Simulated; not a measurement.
**S_i (4-fold void) (−1) in a 54-atom cell of MgS (F-43m)**

Wanted: the geometry of S_i (4-fold void) at charge −1 in MgS (F-43m), and the states that it brings. We take a cell of 54 host atoms with 1 S put in.

Method: plane-wave PAW DFT, r2SCAN; relaxation and single points of a defect supercell at fixed charge in a uniform background.

## Step 1: The structure

The cell holds 55 atoms: 27 Mg and 28 S. Cell: a = 12.014 Å, b = 12.014 Å, c = 12.014 Å, α = 60.0°, β = 60.0°, γ = 60.0°. It derives from MgS (space group F-43m). Nearest the centre at fractional (0.250, 0.250, 0.917): S55 at 0.00 Å, Mg25 at 2.45 Å, Mg7 at 2.45 Å, Mg19 at 2.45 Å, Mg29 at 2.45 Å, S8 at 2.83 Å, S20 at 2.83 Å, S2 at 2.83 Å. The cell carries charge −1.

Structure file:

```xyz
55
Lattice="0.0000 8.4952 8.4952 8.4952 0.0000 8.4952 8.4952 8.4952 0.0000" Properties=species:S:1:pos:R:3 pbc="T T T"
Mg    0.0000    0.0000    0.0000
S     1.4159    1.4159    1.4159
Mg    2.8317    2.8317    0.0000
S     4.2476    4.2476    1.4159
Mg    5.6634    5.6634    0.0000
S     7.0793    7.0793    1.4159
Mg    2.8317    0.0000    2.8317
S     4.2476    1.4159    4.2476
Mg    5.6634    2.8317    2.8317
S     7.0793    4.2476    4.2476
Mg    8.4952    5.6634    2.8317
S     9.9110    7.0793    4.2476
Mg    5.6634    0.0000    5.6634
S     7.0793    1.4159    7.0793
Mg    8.4952    2.8317    5.6634
S     9.9110    4.2476    7.0793
Mg   11.3269    5.6634    5.6634
S    12.7427    7.0793    7.0793
Mg    0.0000    2.8317    2.8317
S     1.4159    4.2476    4.2476
Mg    2.8317    5.6634    2.8317
S     4.2476    7.0793    4.2476
Mg    5.6634    8.4952    2.8317
S     7.0793    9.9110    4.2476
Mg    2.8317    2.8317    5.6634
S     4.2476    4.2476    7.0793
Mg    5.6634    5.6634    5.6634
S     7.0793    7.0793    7.0793
Mg    8.4952    8.4952    5.6634
S     9.9110    9.9110    7.0793
Mg    5.6634    2.8317    8.4952
S     7.0793    4.2476    9.9110
Mg    8.4952    5.6634    8.4952
S     9.9110    7.0793    9.9110
Mg   11.3269    8.4952    8.4952
S    12.7427    9.9110    9.9110
Mg    0.0000    5.6634    5.6634
S     1.4159    7.0793    7.0793
Mg    2.8317    8.4952    5.6634
S     4.2476    9.9110    7.0793
Mg    5.6634   11.3269    5.6634
S     7.0793   12.7427    7.0793
Mg    2.8317    5.6634    8.4952
S     4.2476    7.0793    9.9110
Mg    5.6634    8.4952    8.4952
S     7.0793    9.9110    9.9110
Mg    8.4952   11.3269    8.4952
S     9.9110   12.7427    9.9110
Mg    5.6634    5.6634   11.3269
S     7.0793    7.0793   12.7427
Mg    8.4952    8.4952   11.3269
S     9.9110    9.9110   12.7427
Mg   11.3269   11.3269   11.3269
S    12.7427   12.7427   12.7427
S     9.9110    9.9110    4.2476
```

Known beforehand: the electronic dielectric constant, 4.14, and the static one, 6.73, computed on the host (DFPT, PBEsol, on the r2SCAN cell), and a cell off the functional's own equilibrium shifts the ionic part.

The cell's shortest repeat is 12.0 Å.

The run is spin-polarised, with the moment locked to 1 μB.

## Step 2: Relaxation, r2SCAN

Each atom starts 0.05 Å or so off its site in a random direction: a symmetric start keeps its symmetry, and would miss off-centre moves and Jahn–Teller distortions. Forces are taken at one point at (¼, ¼, ¼). The cell holds 1 electron more than the neutral one, with a uniform background that keeps it neutral on the whole. The electron count is odd, so at least one spin is unpaired; this run locks the moment at 1 μB.

The input, qm1_M1.relax/input.yaml:

```yaml
crystal:
  lattice:
    - [0.0, 2.83172021, 2.83172021]
    - [2.83172021, 0.0, 2.83172021]
    - [2.83172021, 2.83172021, 0.0]
  atoms:
    - { symbol: Mg, position: [0.0, 0.0, 0.0] }
    - { symbol: S, position: [0.25, 0.25, 0.25] }
  supercell: [3, 3, 3]
  defects: [{ interstitial: { symbol: S, position: [0.25, 0.25, 0.916667] } }]
total_charge: -1
basis:
  ecutwfc: 500
  xc_grid: 2
hamiltonian:
  xc: r2scan
  pseudopotentials: { kind: paw, paw: { folder: soft_1 } }
kpoints:
  mp_grid: { grid: [1, 1, 1], shift: [0.25, 0.25, 0.25] }
magnetization:
  spin_polarized: true
  initial_magnetization: 1
  spin_locking: { lock_magnetization: hard }
scf:
  occupations: { method: fixed }
  max_iter: 80
output:
  forces: true
  charged_corrections: { epsilon: 4.14, static_epsilon: 6.73 }
relax:
  f_tol: 0.02
  max_steps: 80
  random_displacement: { amplitude: 0.05, seed: 6141 }
checkpoint:
  write: "../qm1_M1.relax.run"
  compress: false
  write_wavefunctions: true
  write_every: 100000
```

Command:

```bash
$ dft run input.yaml --threads 4 --pin off --max-ram 15073MiB --backend cpu --events-out ev --progress --plain --runs-dir out
```

Numbers of over 12 decimals in the logs are rounded to 6 here.

Log:

```text
[... repeated set-up lines and file paths are left out, and long positions are rounded to six places ...]
Warning: This run holds its total moment fixed (magnetization.spin_locking.lock_magnetization: hard) and mixes its density by anderson or broyden (scf.mixing.algorithm, typed or taken by auto). [...]
Engine: dft, aarch64-unknown-linux-gnu
Pseudopotentials: kind: paw
Pseudopotential: Mg, paw, valence charge 10, recommended cutoff 500 eV (meta_gga), soft_1/Mg.paw
Pseudopotential: S, paw, valence charge 6, recommended cutoff 500 eV (meta_gga), soft_1/S.paw
Functional definition: r2SCAN
  parameter k0 = 0.174
  parameter k1 = 0.065
  parameter a1 = 4.9479
  exchange = r2scan_x(k0 = k0, k1 = k1, a1 = a1)
  correlation = r2scan_c
Crystal: 55 atoms, lattice volume = 1226.153 Å³
Basis set: ecut = 500 eV, 30923 PW (Γ), exchange–correlation on 180×180×180 points (8 copies of the dense FFT grid, shifted against one another)
Bands: 275, of which v1, the nominal top of the filled ones, is band 220 counted from 1 (219 counted from 0)
Symmetry: 1 space group operations
k-points: 1
Non-local potential: Mg, projectors of the file, l = 0: 3, l = 1: 2, l = 2: 1
Non-local potential: S, projectors of the file, l = 0: 2, l = 1: 2, l = 2: 1
PAW form: soft (Blöchl's): semilocal exchange-correlation on the pseudo side does not see the compensation charge
PAW frozen core: Mg, regenerated for the run's functional (the file was generated under x = pbe(κ = 0.804, μ = 0.219515), c = pbe(β = 0.066725))
PAW frozen core: S, regenerated for the run's functional (the file was generated under x = pbe(κ = 0.804, μ = 0.219515), c = pbe(β = 0.066725))
PAW one-centre angular grid: Mg, 302 points (default); XC on 224 Gauss nodes
PAW one-centre angular grid: S, 302 points (default); XC on 160 Gauss nodes
Initial density: superposition of atomic densities (chi_scale 0.1, normalization cell, long waves kept (reshape's long-wave potential 0.17 eV rms))
Starting moments: Σ|m| = 1 μB on 55 of 55 sites
Initial wavefunctions: pseudopotential atomic-orbital guess
Functional: x = r2scan, c = r2scan; τ floored in thin density (d = 2e-4 eV/Å³)
SCF iter   1: F=—  HF=-77450.467399 eV  |F-HF|=—  |Δ(HF+E_count)|=         —  Δρ=2.03e-2 (↑1.84e-2 ↓2.03e-2)  dr2=1.66e1  dr2_τ=1.18e-1  dr2_m=1.25e-1  M=1.000 μB ∫|m|=1.042 μB  β_m=1.20  ethr=3.10e-3  ⟨swp⟩=5.0  Hψ=1602  notcnv=0  defer=102
preconditioner: auto → Resta (q_TF=auto, 2.299 Å⁻¹)  ε∞=3.2  [insulator: Δε(μ)=0.090 eV  Ē_g=10.729 eV  n_scr=258 (ndim 8)  ℏωp=15.8 eV  f_vac=0.000  ε∞_Penn≈3.2]
spin=Collinear: Resta preconditioning applied to the charge; magnetization (m = ρ↑ − ρ↓) channel mixes plain (no charge-response kernel on spin).
SCF iter   2: F=—  HF=-77451.461937 eV  |F-HF|=—  |Δ(HF+E_count)|=   9.95e-1  Δρ=1.37e-2 (↑1.37e-2 ↓1.34e-2)  dr2=8.74e0  dr2_τ=2.92e-2  dr2_m=2.78e-3  M=1.000 μB ∫|m|=1.165 μB  β_m=1.20  ethr=3.10e-3  ⟨swp⟩=2.5  Hψ=764  notcnv=0  defer=105  κ⁻¹=1.0e0(r=1)
SCF iter   3: F=—  HF=-77453.041355 eV  |F-HF|=—  |Δ(HF+E_count)|=    1.58e0  Δρ=4.02e-3 (↑4.02e-3 ↓3.93e-3)  dr2=6.94e-1  dr2_τ=5.17e-3  dr2_m=1.22e-2  M=1.000 μB ∫|m|=1.246 μB  β_m=1.20  ethr=1.99e-3  ⟨swp⟩=2.5  Hψ=820  notcnv=0  defer=105  κ⁻¹=3.7e-2(r=2)
SCF iter   4: F=—  HF=-77453.373814 eV  |F-HF|=—  |Δ(HF+E_count)|=   3.32e-1  Δρ=2.73e-3 (↑2.36e-3 ↓2.73e-3)  dr2=2.33e-1  dr2_τ=1.42e-3  dr2_m=2.26e-3  M=1.000 μB ∫|m|=1.205 μB  β_m=1.20  ethr=1.58e-4  ⟨swp⟩=2.5  Hψ=720  notcnv=0  defer=106  κ⁻¹=9.0e-3(r=3)
SCF iter   5: F=—  HF=-77453.399412 eV  |F-HF|=—  |Δ(HF+E_count)|=   2.56e-2  Δρ=1.15e-3 (↑1.03e-3 ↓1.15e-3)  dr2=5.76e-2  dr2_τ=2.17e-4  dr2_m=1.45e-3  M=1.000 μB ∫|m|=1.178 μB  β_m=1.20  ethr=5.30e-5  ⟨swp⟩=3.0  Hψ=856  notcnv=0  defer=107  κ⁻¹=3.2e-3(r=4)
SCF iter   6: F=—  HF=-77453.408047 eV  |F-HF|=—  |Δ(HF+E_count)|=   8.64e-3  Δρ=6.52e-4 (↑6.38e-4 ↓6.52e-4)  dr2=2.12e-2  dr2_τ=7.47e-5  dr2_m=9.16e-5  M=1.000 μB ∫|m|=1.185 μB  β_m=1.20  ethr=1.31e-5  ⟨swp⟩=3.0  Hψ=677  notcnv=0  defer=107  κ⁻¹=7.4e-4(r=5)
SCF iter   7: F=—  HF=-77453.408955 eV  |F-HF|=—  |Δ(HF+E_count)|=   9.08e-4  Δρ=4.43e-4 (↑2.95e-4 ↓4.43e-4)  dr2=4.53e-3  dr2_τ=3.74e-5  dr2_m=6.39e-4  M=1.000 μB ∫|m|=1.190 μB  β_m=1.20  ethr=4.83e-6  ⟨swp⟩=3.0  Hψ=829  notcnv=0  defer=107  κ⁻¹=1.6e-4(r=6)
SCF iter   8: F=—  HF=-77453.411761 eV  |F-HF|=—  |Δ(HF+E_count)|=   2.81e-3  Δρ=4.54e-4 (↑2.08e-4 ↓4.54e-4)  dr2=4.89e-3  dr2_τ=2.71e-5  dr2_m=4.76e-4  M=1.000 μB ∫|m|=1.187 μB  β_m=1.20  ethr=1.03e-6  ⟨swp⟩=3.5  Hψ=917  notcnv=0  defer=107  κ⁻¹=4.9e-5(r=7)
SCF iter   9: F=—  HF=-77453.412614 eV  |F-HF|=—  |Δ(HF+E_count)|=   8.53e-4  Δρ=3.01e-4 (↑1.97e-4 ↓3.01e-4)  dr2=2.62e-3  dr2_τ=1.75e-5  dr2_m=1.26e-4  M=1.000 μB ∫|m|=1.185 μB  β_m=1.20  ethr=1.03e-6  ⟨swp⟩=3.0  Hψ=874  notcnv=0  defer=107  κ⁻¹=1.3e-5(r=8)
SCF iter  10: F=—  HF=-77453.413375 eV  |F-HF|=—  |Δ(HF+E_count)|=   7.61e-4  Δρ=1.40e-4 (↑1.35e-4 ↓1.40e-4)  dr2=6.95e-4  dr2_τ=6.81e-6  dr2_m=7.06e-6  M=1.000 μB ∫|m|=1.187 μB  β_m=1.20  ethr=5.96e-7  ⟨swp⟩=3.0  Hψ=874  notcnv=0  defer=107  κ⁻¹=1.0e-5(r=8)
SCF iter  11: F=—  HF=-77453.413969 eV  |F-HF|=—  |Δ(HF+E_count)|=   5.94e-4  Δρ=6.86e-5 (↑5.52e-5 ↓6.86e-5)  dr2=1.51e-4  dr2_τ=1.02e-6  dr2_m=4.85e-6  M=1.000 μB ∫|m|=1.187 μB  β_m=1.20  ethr=1.58e-7  ⟨swp⟩=2.0  Hψ=883  notcnv=0  defer=107  κ⁻¹=8.7e-5(r=8)
SCF iter  12: F=—  HF=-77453.414032 eV  |F-HF|=—  |Δ(HF+E_count)|=   6.28e-5  Δρ=5.22e-5 (↑3.29e-5 ↓5.22e-5)  dr2=7.33e-5  dr2_τ=2.37e-7  dr2_m=3.23e-6  M=1.000 μB ∫|m|=1.186 μB  β_m=1.20  ethr=3.44e-8  ⟨swp⟩=3.0  Hψ=867  notcnv=0  defer=107  κ⁻¹=1.4e-4(r=8)
SCF iter  13: F=—  HF=-77453.414041 eV  |F-HF|=—  |Δ(HF+E_count)|=   8.96e-6  Δρ=4.96e-5 (↑2.44e-5 ↓4.96e-5)  dr2=5.78e-5  dr2_τ=2.17e-7  dr2_m=4.51e-6  M=1.000 μB ∫|m|=1.186 μB  β_m=1.20  ethr=1.67e-8  ⟨swp⟩=3.0  Hψ=936  notcnv=0  defer=107  κ⁻¹=8.0e-5(r=8)
SCF iter  14: F=—  HF=-77453.414048 eV  |F-HF|=—  |Δ(HF+E_count)|=   7.51e-6  Δρ=3.59e-5 (↑1.75e-5 ↓3.59e-5)  dr2=3.11e-5  dr2_τ=1.28e-7  dr2_m=3.01e-6  M=1.000 μB ∫|m|=1.187 μB  β_m=1.20  ethr=1.32e-8  ⟨swp⟩=3.0  Hψ=877  notcnv=0  defer=107  κ⁻¹=6.2e-5(r=8)
SCF iter  15: F=—  HF=-77453.414049 eV  |F-HF|=—  |Δ(HF+E_count)|=   2.50e-7  Δρ=1.29e-5 (↑1.10e-5 ↓1.29e-5)  dr2=4.95e-6  dr2_τ=3.11e-8  dr2_m=5.71e-7  M=1.000 μB ∫|m|=1.187 μB  β_m=1.20  ethr=2.28e-9  ⟨swp⟩=2.5  Hψ=1995  notcnv=0  κ⁻¹=4.9e-4(r=8)
SCF iter  16: F=—  HF=-77453.414052 eV  |F-HF|=—  |Δ(HF+E_count)|=   3.16e-6  Δρ=9.38e-6 (↑5.56e-6 ↓9.38e-6)  dr2=1.38e-6  dr2_τ=1.04e-8  dr2_m=2.99e-7  M=1.000 μB ∫|m|=1.187 μB  β_m=1.20  ethr=1.13e-9  ⟨swp⟩=4.5  Hψ=1502  notcnv=0  κ⁻¹=4.1e-4(r=8)
[...]
SCF iter   2: F=—  HF=-77455.508329 eV  |F-HF|=—  |Δ(HF+E_count)|=   1.27e-3  Δρ=1.10e-4 (↑1.09e-4 ↓1.10e-4)  dr2=4.16e-4  dr2_τ=4.63e-6  dr2_m=2.14e-6  M=1.000 μB ∫|m|=1.181 μB  β_m=1.20  ethr=2.11e-7  ⟨swp⟩=3.0  Hψ=1083  notcnv=0  defer=107  κ⁻¹=1.0e0(r=1)
SCF iter   3: F=—  HF=-77455.508384 eV  |F-HF|=—  |Δ(HF+E_count)|=   5.55e-5  Δρ=6.71e-5 (↑6.57e-5 ↓6.71e-5)  dr2=1.24e-4  dr2_τ=1.87e-6  dr2_m=3.91e-7  M=1.000 μB ∫|m|=1.181 μB  β_m=1.20  ethr=9.48e-8  ⟨swp⟩=2.5  Hψ=672  notcnv=0  defer=102  κ⁻¹=1.2e-1(r=2)
SCF iter   4: F=—  HF=-77455.508428 eV  |F-HF|=—  |Δ(HF+E_count)|=   4.33e-5  Δρ=2.92e-5 (↑2.92e-5 ↓2.85e-5)  dr2=2.71e-5  dr2_τ=2.82e-7  dr2_m=1.18e-7  M=1.000 μB ∫|m|=1.181 μB  β_m=1.20  ethr=2.82e-8  ⟨swp⟩=2.5  Hψ=854  notcnv=0  defer=102  κ⁻¹=7.9e-3(r=3)
SCF iter   5: F=—  HF=-77455.509012 eV  |F-HF|=—  |Δ(HF+E_count)|=   5.84e-4  Δρ=9.78e-6 (↑9.78e-6 ↓9.15e-6)  dr2=3.45e-6  dr2_τ=4.69e-8  dr2_m=1.69e-7  M=1.000 μB ∫|m|=1.181 μB  β_m=1.20  ethr=6.18e-9  ⟨swp⟩=2.5  Hψ=862  notcnv=0  defer=102  κ⁻¹=3.2e-3(r=4)
SCF iter   6: F=—  HF=-77455.509014 eV  |F-HF|=—  |Δ(HF+E_count)|=   2.01e-6  Δρ=4.73e-6 (↑4.26e-6 ↓4.73e-6)  dr2=8.91e-7  dr2_τ=8.18e-9  dr2_m=1.57e-8  M=1.000 μB ∫|m|=1.181 μB  β_m=1.20  ethr=7.86e-10  ⟨swp⟩=2.0  Hψ=855  notcnv=0  defer=102  κ⁻¹=4.2e-4(r=5)
SCF iter   7: F=—  HF=-77455.509014 eV  |F-HF|=—  |Δ(HF+E_count)|=   2.25e-7  Δρ=2.54e-6 (↑2.54e-6 ↓2.42e-6)  dr2=2.54e-7  dr2_τ=2.23e-9  dr2_m=4.23e-9  M=1.000 μB ∫|m|=1.181 μB  β_m=1.20  ethr=2.03e-10  ⟨swp⟩=2.5  Hψ=755  notcnv=0  defer=102  κ⁻¹=1.2e-4(r=6)
SCF iter   8: F=—  HF=-77455.509014 eV  |F-HF|=—  |Δ(HF+E_count)|=   1.32e-7  Δρ=9.47e-7 (↑8.80e-7 ↓9.47e-7)  dr2=3.52e-8  dr2_τ=4.75e-10  dr2_m=1.42e-9  M=1.000 μB ∫|m|=1.181 μB  β_m=1.20  ethr=2.28e-11  ⟨swp⟩=4.0  Hψ=1582  notcnv=0  κ⁻¹=2.1e-5(r=7)
SCF iter   9: F=-77455.509014 eV  HF=-77455.509014 eV  |F-HF|=7.12e-9  |Δ(HF+E_count)|=   2.08e-8  Δρ=5.15e-7 (↑5.00e-7 ↓5.15e-7)  dr2=1.05e-8  dr2_τ=5.89e-11  dr2_m=9.89e-11  M=1.000 μB ∫|m|=1.181 μB  ethr=8.02e-12  ⟨swp⟩=4.0  Hψ=1289  notcnv=0
SCF 8 converged in 9 iterations: F = -77455.509014 eV  dr2 = 1.05e-8
relax step   8: F+E_penalty+E_count = -77455.50901432 eV  Δ(F+E_penalty+E_count) = -2.437e-4 eV  max|allowed force component| = 1.817e-2 eV/Å  Δτ_max = 0.0130 Å  (9 SCF iters, accepted)
NSCF: frozen V_eff on 1 k-points
the band table was solved once a step of the walk had ended and its energy, with any forces and stress, was formed, with the checks that follow a solve (2691 applications of the Hamiltonian). They found nothing against the state; [...]
iter 1 solved again at ethr=2.39e-12 eV; its pass at ethr=3.10e-3 eV (dr2=1.05e-8 eV) is discarded
SCF iter   1: F=—  HF=-77455.509014 eV  |F-HF|=—  |Δ(HF+E_count)|=         —  Δρ=5.15e-7 (↑5.00e-7 ↓5.15e-7)  dr2=1.05e-8  dr2_τ=5.87e-11  dr2_m=9.95e-11  M=1.000 μB ∫|m|=1.181 μB  β_m=1.20  ethr=2.39e-12  ⟨swp⟩=2.0  Hψ=1941  notcnv=0
SCF iter   2: F=-77455.509014 eV  HF=-77455.509014 eV  |F-HF|=4.70e-9  |Δ(HF+E_count)|=   3.71e-9  Δρ=3.75e-7 (↑3.75e-7 ↓3.68e-7)  dr2=5.79e-9  dr2_τ=3.06e-11  dr2_m=4.03e-12  M=1.000 μB ∫|m|=1.181 μB  ethr=2.39e-12  ⟨swp⟩=3.0  Hψ=1075  notcnv=0
SCF 9 converged in 2 iterations: F = -77455.509014 eV  dr2 = 5.79e-9
NSCF: frozen V_eff on 1 k-points
the band table was solved once a step of the walk had ended and its energy, with any forces and stress, was formed, with the checks that follow a solve (1821 applications of the Hamiltonian). They found nothing against the state; [...]
SCF converged after 2 iterations
Stability not checked: this state was not tested for a lower state beside it, because the mixer in use, unlike msr1, does not test its closes by its own steps (another_mixer; see scf.mixing.algorithm and scf.lower_state_search)
Magnetization: 1.0000 μB (220.0000 up, 219.0000 down)
Absolute magnetization: 1.1776 μB (∫|ρ↑−ρ↓|, with the PAW one-centre terms)
Spin contamination: 0.0058 ħ² per cell (⟨S²⟩ above its minimum at these occupations)
Per-site moments (μB) at R_I (Å): [(0.000119348, 0.977932), (-0.000699872, 0.974500), (0.00014996, 0.974500), [... 52 left out ...]
Free energy (F): -77455.509014 eV
Harris-Foulkes:  -77455.509014 eV  (|F-HF|=4.70e-9)
Internal energy: -77455.509014 eV  (E = F + TS)
E sigma→0 (E₀):  -77455.509014 eV
Fermi energy:    4.491718 (↑ 4.491718, ↓ 4.191155) eV
--- Per-component energies (eV) ---
  E_band       = -10405.817103
  E_kinetic    = 4902.997033
  E_local      = -53610.389997  (includes V_loc(G=0)·N_el)
  E_nonlocal   = 6227.125046
  E_hartree    = 18646.578652
  E_xc         = -3070.199358
  E_vxc        = -3525.011307  (∫ρ·V_xc dr)
  E_paw        = -25509.032661  (= ΣΔE_a)
  E_vpaw       = -1876.619916  (= ΣTr[D̂ρ^β])
  E_aug_tail   = -0.000553  (compensation charges beyond the density's cutoff)
  E_vtau       = 182.925226  (kinetic-family band-sum trace: ∫τ·v_τ [+ j·A + Jᵃ·Aᵃ] dr)
  E_ewald      = -25038.806091
  E_core_change = -3.781086  (= ΣΔE_core)
  E_smearing   = -0.000000  (= −TS)
  E_closure    = 0.000000  (closes the sum)
  E_deformation_potential = -10.633752  (in the stress; not in F)
  Σ components = -77455.509014   (vs F -77455.509014, Δ=0.00e0)
--- Forces (eV/Å), atoms counted from 1 ---
  atom   1  Mg     0.00354956     0.00228641     0.00087243
  atom   2  S      0.00384328    -0.00004692    -0.00644671
  [... 4 atoms left out ...]
  atom   7  Mg     0.00109625    -0.01183558    -0.01170842
  atom   8  S      0.00645936    -0.00697243     0.00255565
  [... 3 atoms left out ...]
  atom  12  S      0.00408598    -0.01157106     0.00360213
  [... 6 atoms left out ...]
  atom  19  Mg     0.00450862     0.00443354    -0.00466653
  atom  20  S     -0.00324899     0.01483743     0.00043724
  [... 4 atoms left out ...]
  atom  25  Mg    -0.00141148     0.00979116     0.00619444
  [... 3 atoms left out ...]
  atom  29  Mg     0.00462563    -0.00699351     0.00573877
  atom  30  S     -0.00090840     0.00069593     0.00739847
  [... 24 atoms left out ...]
  atom  55  S     -0.01553883     0.00299631     0.00354160
  max |Σ_I F_I| component: 1.37e-2 eV/Å
--- Charged-cell corrections in eV (Makov–Payne, q = -1.000 e, ε = 6.730) ---
  F (periodic)     = -77455.509014  (uncorrected; the corrections below are reported, never added to it)
  E_corr1          = +0.288690  (monopole, q²α_M/2εL)
  F Makov-Payne    = -77455.220325  (F + E_corr1; no measured alignment; for a localised charge, not one spread in a band: unchecked)
  no potential alignment in this run, which stands beside a crystal: run the host's input off dft write-host-input, and read the two finished runs by dft place-levels (neither reads a slab, a wire or a sheet, whose cell leaves a vacuum)
--- Band table (eV) ---
  k-point 0 ↑: bands = ["-73.7192", "-73.7182", "-73.7168", "-73.7133", [... 267 left out ...] "11.2550", "11.2651", "11.3640", "11.3964"]
  k-point 0 ↓: bands = ["-73.7192", "-73.7182", "-73.7168", "-73.7133", [... 267 left out ...] "11.2642", "11.2704", "11.3836", "11.4136"]
--- Relaxed structure (8 steps of the walk, 7 accepted, 0 SCFs on fresh bases) ---
  F+E_penalty+E_count = -77455.50901432 eV   max|allowed force component| = 1.817e-2 eV/Å
  atoms:
    - { symbol: Mg, position: [-0.003326, -0.007836, 0.003291] }
    - { symbol: S, position: [0.064457, 0.064732, 0.103659] }
    [... 4 atoms left out ...]
    - { symbol: Mg, position: [0.007828, 0.322116, -0.011860] }
    - { symbol: S, position: [0.083208, 0.415975, 0.082261] }
    [... 3 atoms left out ...]
    - { symbol: S, position: [0.064350, 0.437773, 0.730784] }
    [... 6 atoms left out ...]
    - { symbol: Mg, position: [0.322397, 0.002639, 0.018407] }
    - { symbol: S, position: [0.433842, 0.064258, 0.103076] }
    [... 4 atoms left out ...]
    - { symbol: Mg, position: [0.347139, 0.322006, -0.012171] }
    [... 3 atoms left out ...]
    - { symbol: Mg, position: [0.322330, 0.352541, 0.668583] }
    - { symbol: S, position: [0.433831, 0.437226, 0.730111] }
    [... 24 atoms left out ...]
    - { symbol: S, position: [0.254562, 0.245271, 0.911218] }
```

Elapsed: 11 min, on 4 threads of Arm Neoverse V1, shared host; peak memory 5 GiB.

Relaxation path:

| step | energy less that of the first step (eV) | largest force component (eV/Å) |
| --- | --- | --- |
| 1 | 0.0000 | 2.5578 |
| 2 | -1.5675 | 0.9573 |
| 3 | -1.9884 | 0.7760 |
| 4 | -2.0795 | 0.1577 |
| 5 | -2.0734 | 0.1554 |
| 6 | -2.0939 | 0.0751 |
| 7 | -2.0947 | 0.0236 |
| 8 | -2.0950 | 0.0182 |

Relaxation step 5 was tried and not accepted.

The atoms that moved most (Å, from the sites as typed, ahead of the random displacement, the mean shift of all atoms taken out):

| atom | dx | dy | dz | length |
| --- | --- | --- | --- | --- |
| S2 | 0.012 | 0.018 | -0.320 | 0.320 |
| S12 | 0.013 | -0.319 | 0.017 | 0.320 |
| S30 | 0.003 | -0.018 | 0.319 | 0.320 |
| S20 | 0.003 | 0.319 | -0.017 | 0.319 |
| Mg25 | -0.202 | 0.019 | 0.020 | 0.204 |
| Mg7 | -0.199 | -0.029 | -0.030 | 0.203 |
| Mg29 | 0.177 | -0.072 | 0.068 | 0.203 |
| Mg19 | 0.176 | 0.069 | -0.072 | 0.202 |

The largest force component ends at 0.0182 eV/Å, within the tolerance of 0.02 eV/Å. The energy fell by 2.09 eV, counted from the randomly displaced start.

Neighbours of S55 at the end:

| atom | distance (Å) |
| --- | --- |
| Mg19 | 2.396 |
| Mg29 | 2.396 |
| Mg25 | 2.415 |
| Mg7 | 2.423 |
| S24 | 2.751 |
| S8 | 2.903 |
| S2 | 3.150 |
| S12 | 3.150 |
| S20 | 3.154 |
| S30 | 3.155 |

(Continued in part 2 of 2.)

[Logs are printed without paths, hosts, clocks, repeated set-up lines and the standing remarks that a program may print on its own settings, such as how far it seeks lower states.]

[Hosts, paths, dates, database ids (printed as entryN), source tags and the programs' standing remarks are cut or masked in the printed files.]

[A defect's name tells the site on which it was built; relaxed atoms can leave that site.]

[For some hosts the program warned that the k-mesh of the response run may be too coarse for force constants and the static dielectric constant; such warnings are not shown here.]
